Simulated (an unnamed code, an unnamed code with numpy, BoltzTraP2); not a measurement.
## MoS2: Seebeck coefficient, 600 K against p-type doping, fitted and tested on a withheld row

System: MoS2, 1 Mo and 2 S in the cell, space group R3m. Cell as run: a = 6.539, b = 6.539, c = 6.539 Å, angles 27.8, 27.8, 27.8°, 3 atoms. From the study “MoS2: band edges, effective masses and transport”.

Method: DFT PBEsol, scalar-relativistic, plane waves, PAW (unnamed code). Settings shared by all rows: cutoff 420 eV. Semilocal functionals usually give gaps that are too small, and light masses that are too light along with them. Spin–orbit coupling is left out, which can shift and split bands of the heavier elements. If the crystal is layered, the relaxed spacing and all that follows from it lack the dispersion forces that bind the layers.

Boltzmann transport in rigid bands with a constant relaxation time, without phonon drag. Mean of the diagonal.

Computed values, one withheld:

```csv
p-type doping (cm⁻³),"Seebeck coefficient, 600 K (μV/K)"
1.000e17,742.4
1.000e18,561.8
3.000e18,467.5
1.000e19,?
3.000e19,272.9
1.000e20,178.4
3.000e20,105.9
1.000e21,55.1
```

What Seebeck coefficient, 600 K should the row at p-type doping = 1.000e19 cm⁻³ hold? Fit a suitable law to the other rows.

**Law.** For a non-degenerate semiconductor the Seebeck coefficient moves by (k/e) ln 10 = 198 μV/K for each decade of carriers, a straight line in log10 n. Only rows with |S| over 200 μV/K (a picked bound, near the onset of degeneracy) and past any maximum of |S| are used. In symbols, S = c0 + c1 log10 n, with Seebeck coefficient, 600 K in μV/K.

**Fit.** Least squares on 4 rows: the means are 18.2385 for log10 n and 511.15 for the value; the sums about the means are Sxx = 3.18153 and Sxy = -603.966. So c1 = Sxy/Sxx = -189.835 and c0 = 511.15 − c1 × 18.2385 = 3973.46.

```csv
p-type doping (cm⁻³),log10 n,computed,fit,computed − fit
1.000e17,17,742.4,746.26,-3.86
1.000e18,18,561.8,556.43,5.37
3.000e18,18.477,467.5,465.88,1.62
3.000e19,19.477,272.9,276.04,-3.14
```

The slope is -190 μV/K a decade, 96 % of the non-degenerate 198.

**Prediction.** At p-type doping = 1.000e19 cm⁻³, log10 n = 19, so the law predicts 366.59 μV/K. The computed value is 364.8 μV/K, 1.79 below the prediction (0.5 % of it). The row lies between fitted rows, so this is an interpolation. The miss is smaller than the rms residual of the fit, 3.75.

Wall times in the study that this comes from, which may hold more runs than are used here (unnamed code, PBEsol, MoS2, 3 atoms, cutoff 420 eV), all on 2 threads of Intel Xeon Platinum 8375C at 2.90GHz (Ice Lake), shared host:

| run | k-mesh | dense mesh | runs | wall time |
| --- | --- | --- | --- | --- |
| SCF | 6×6×6 | – | 1 | 3 s |
| cell relaxation | 12×12×12 | – | 2 | 17 to 62 s each |
| SCF | 12×12×12 | – | 1 | 6 s |
| SCF, dense-mesh levels and bands, from a saved state | 12×12×12 | 18×18×18 | 1 | 27 s |
| SCF and states at listed k-points, from a saved state | 12×12×12 | – | 3 | 12 to 14 s each |

[Launcher and loader lines and one remark on files are left out of these logs.]

[Logs are printed without paths, hosts, clocks, repeated set-up lines and the standing remarks that a program may print on its own settings, such as how far it seeks lower states.]

[Hosts, paths, dates, database ids (printed as entryN), source tags and the programs' standing remarks are cut or masked in the printed files.]
